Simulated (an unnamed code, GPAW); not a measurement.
# Cost against accuracy in the optics of SnBr2 (model structure), part 2 of 2

Aim: to see which settings the spectrum of SnBr2 (model structure) depends on, and what each costs. The cell was made here by substitution or stacking, whether or not such a phase is known. The cell is first relaxed with the unnamed code.

GPAW 26.7.0; DFT, LDA, plane-wave PAW (GPAW data sets), scalar-relativistic, RPA, optical limit.

So far. Step 3 (Ground state): There is a gap, 2.02 eV on this mesh (points off the mesh can give less), so no carriers' term is needed. Step 6 (Scissors of 0.5 eV): The static polarisability goes from 2.36 to 2.16 Å and the strongest peak goes from 4.65 to 5.09 eV.

### 8. Broadening, 0.5 eV

The broadening is typed; it stands in for lifetimes and for the finite mesh, and it sets peak heights.

Input file df.py:

```python
from gpaw.response.df import DielectricFunction

df = DielectricFunction('full.gpw', frequencies={'type': 'nonlinear', 'domega0': 0.03, 'omega2': 8},
                        ecut=50,
                        eta=0.5,
                        nbands=58,
                        truncation='2D',
                        txt='df.txt')
for direction in ['x']:
    df.get_polarizability(xc='RPA', direction=direction, filename=f'df_{direction}.csv')
```

On the command line:

```console
$ OMP_NUM_THREADS=1 python df.py
```

Numbers of over 12 decimals in the logs are rounded to 6 here.

The log of the run:

```text
Using integrator: PointIntegrator
NonLinearFrequencyDescriptor(from 0.000 to 40.815 eV, 438 points)
Nonperiodic BCs:  [False False  True]
Using integrator: PointIntegrator
NonLinearFrequencyDescriptor(from 0.000 to 40.815 eV, 438 points)
Nonperiodic BCs:  [False False  True]

Calculating chi0 body with:
    Ground state adapter containing:
    Number of spins: 1
    Number of kpoints: 324
    Number of irreducible kpoints: 37
    Number of completely occupied states: 14
    Number of partially occupied states: 14

    Linear response parametrization:
    q_c: [0.0, 0.0, 0.0]
[...]
Calculating chi0 optical extensions with:
    Ground state adapter containing:
    Number of spins: 1
    Number of kpoints: 324
    Number of irreducible kpoints: 37
    Number of completely occupied states: 14
    Number of partially occupied states: 14

    Linear response parametrization:
    Number of frequency points: 438
    Planewave cutoff: 50.0
    Number of bands: 58
    Number of planewaves: 257
    Broadening (eta): 0.5
Integrating chi0 head and wings.

Symmetries of q_c:
    Direct symmetries (Uq -> q): 6
    Indirect symmetries (TUq -> q): 6
In total 12 allowed symmetries.

37 groups of equivalent kpoints. 88.580247% reduction.

Integral kind: spectral function wings
```

This step gave:

| Quantity | Value |
| --- | --- |
| static polarisability along x | 2.338 Å |
| strongest absorbance peak | 4.649 eV |
| peak absorbance | 11.62 % |

The absorbance of the free sheet has structure finer than the step of the table below, so its rows give means over 0.5 eV, whole bins alone (the curve runs from 0 to 17.5 eV). Peaks (eV: height): base run 4.65: 18.0, 6.28: 11.2, 9.68: 7.26; broadening, 0.5 eV 4.65: 11.6, 9.62: 5.95.

The runs together. The absorbance of the free sheet by photon energy; means over each step:

| photon energy (eV) | base run (%) | broadening, 0.5 eV (%) |
| --- | --- | --- |
| 0.5 | 0.00361 | 0.0175 |
| 1.0 | 0.0149 | 0.0721 |
| 1.5 | 0.0395 | 0.188 |
| 2.0 | 0.0948 | 0.428 |
| 2.5 | 0.326 | 0.993 |
| 3.0 | 1.66 | 2.25 |
| 3.5 | 4.17 | 4.56 |
| 4.0 | 9.78 | 8.14 |
| 4.5 | 16.7 | 11.2 |
| 5.0 | 11.8 | 10.6 |
| 5.5 | 8.14 | 8.87 |
| 6.0 | 9.33 | 8.51 |
| 6.5 | 9.14 | 7.74 |
| 7.0 | 4.43 | 5.82 |
| 7.5 | 3.06 | 4.62 |
| 8.0 | 3.55 | 4.47 |
| 8.5 | 4.66 | 5.07 |
| 9.0 | 6.56 | 5.78 |
| 9.5 | 6.37 | 5.93 |
| 10.0 | 5.89 | 5.72 |
| 10.5 | 5.11 | 5.33 |
| 11.0 | 4.81 | 5.21 |
| 11.5 | 6.08 | 5.39 |
| 12.0 | 5.32 | 5.15 |
| 12.5 | 4.56 | 4.66 |
| 13.0 | 3.90 | 4.25 |
| 13.5 | 3.78 | 4.03 |
| 14.0 | 4.00 | 3.90 |
| 14.5 | 3.37 | 3.66 |
| 15.0 | 3.46 | 3.49 |
| 15.5 | 2.99 | 3.28 |
| 16.0 | 3.04 | 3.15 |
| 16.5 | 2.67 | 3.00 |
| 17.0 | 2.84 | 2.97 |

The static polarisability goes from 2.36 to 2.34 Å and the strongest peak stays at 4.65 eV.

### 9. Fewer bands

Transitions reach only as high as the empty bands summed, and the bands left out also lower the static response.

df.py: that of step 8 with these lines changed.

```diff
@@ -4,4 +4,4 @@
                         ecut=50,
-                        eta=0.5,
-                        nbands=58,
+                        eta=0.1,
+                        nbands=28,
                         truncation='2D',
```

On the command line:

```console
$ OMP_NUM_THREADS=1 python df.py
```

The log of the run:

```text
Using integrator: PointIntegrator
NonLinearFrequencyDescriptor(from 0.000 to 31.899 eV, 402 points)
Nonperiodic BCs:  [False False  True]
Using integrator: PointIntegrator
NonLinearFrequencyDescriptor(from 0.000 to 31.899 eV, 402 points)
Nonperiodic BCs:  [False False  True]

Calculating chi0 body with:
    Ground state adapter containing:
    Number of spins: 1
    Number of kpoints: 324
    Number of irreducible kpoints: 37
    Number of completely occupied states: 14
    Number of partially occupied states: 14

    Linear response parametrization:
    q_c: [0.0, 0.0, 0.0]
[...]
Calculating chi0 optical extensions with:
    Ground state adapter containing:
    Number of spins: 1
    Number of kpoints: 324
    Number of irreducible kpoints: 37
    Number of completely occupied states: 14
    Number of partially occupied states: 14

    Linear response parametrization:
    Number of frequency points: 402
    Planewave cutoff: 50.0
    Number of bands: 28
    Number of planewaves: 257
    Broadening (eta): 0.1
Integrating chi0 head and wings.

Symmetries of q_c:
    Direct symmetries (Uq -> q): 6
    Indirect symmetries (TUq -> q): 6
In total 12 allowed symmetries.

37 groups of equivalent kpoints. 88.580247% reduction.

Integral kind: spectral function wings
```

Read-outs, printed or worked out from the files:

```
static polarisability along x : 2.332 Å
strongest absorbance peak     : 4.667 eV
peak absorbance               : 18.21 %
```

The runs together. Table of absorbance of the free sheet by photon energy; read off at these points:

| photon energy (eV) | base run (%) | fewer bands (%) |
| --- | --- | --- |
| 0.00 | 0 | 0 |
| 0.50 | 0.00330 | 0.00328 |
| 1.00 | 0.0144 | 0.0143 |
| 1.50 | 0.0384 | 0.0381 |
| 2.00 | 0.0911 | 0.0901 |
| 2.50 | 0.266 | 0.261 |
| 3.00 | 1.76 | 1.71 |
| 3.50 | 4.37 | 4.22 |
| 4.00 | 9.36 | 9.04 |
| 4.50 | 17.2 | 17.3 |
| 4.65 | 18.0 | 18.2 |
| 5.00 | 11.5 | 11.8 |
| 5.50 | 7.52 | 7.47 |
| 6.00 | 9.35 | 9.12 |
| 6.28 | 11.2 | - |
| 6.50 | 9.68 | - |
| 7.00 | 4.66 | - |
| 7.50 | 3.03 | - |
| 8.00 | 3.71 | - |
| 8.50 | 4.29 | - |
| 9.00 | 6.40 | - |
| 9.50 | 6.04 | - |
| 9.68 | 7.24 | - |
| 10.00 | 5.46 | - |
| 10.50 | 5.03 | - |
| 11.00 | 4.89 | - |
| 11.50 | 6.41 | - |
| 12.00 | 5.17 | - |
| 12.50 | 4.43 | - |
| 13.00 | 3.64 | - |
| 13.50 | 3.67 | - |
| 14.00 | 4.14 | - |
| 14.50 | 3.20 | - |
| 15.00 | 3.56 | - |
| 15.50 | 2.88 | - |
| 16.00 | 3.06 | - |
| 16.50 | 2.62 | - |
| 17.00 | 2.82 | - |

The static polarisability goes from 2.36 to 2.33 Å and the strongest peak goes from 4.65 to 4.67 eV.

### 10. Result

Missteps, static runs and runs along another axis are left out of this table.

Results by setting:

| no. | run | static polarisability along x (Å) |
| --- | --- | --- |
| 1 | dielectric function, RPA | 2.361 |
| 2 | scissors of 0.5 eV | 2.164 |
| 3 | broadening, 0.5 eV | 2.338 |
| 4 | fewer bands | 2.332 |

### 11. Summary of results

| Item | Value |
| --- | --- |
| static polarisability along x | 2.36 Å |
| strongest absorbance peak | 4.65 eV |
| peak absorbance | 18.0 % |

**Reading.** The static polarisability moves most in “scissors of 0.5 eV” (-8 %), “fewer bands” (-1 %) and “broadening, 0.5 eV” (-1 %). In the base run the highest peak of the absorbance is 18.0 % of normally incident light, at 4.65 eV (E ∥ x, up to 17 eV). Across the runs of step 10 the static polarisability along x runs from 2.16 Å (scissors of 0.5 eV) to 2.36 Å (dielectric function, RPA). Excitons and phonon-assisted transitions are missing; LDA gaps are as a rule too small, which pulls the onset down and the polarisability up. Spin-orbit coupling is left out although heavy atoms are present. The sum runs over mesh points, so small or evenly spaced maxima can still be ripples of the mesh. The curves end at 17 eV, about where the summed bands run out. GPAW gives the polarisability directly, with the Coulomb interaction cut off across the sheet.

[Machine, clock and banner lines and Python warnings are left out of the logs.]

[Logs are printed without paths, hosts, clocks, repeated set-up lines and the standing remarks that a program may print on its own settings, such as how far it seeks lower states.]

[Hosts, paths, dates, database ids (printed as entryN), source tags and the programs' standing remarks are cut or masked in the printed files.]
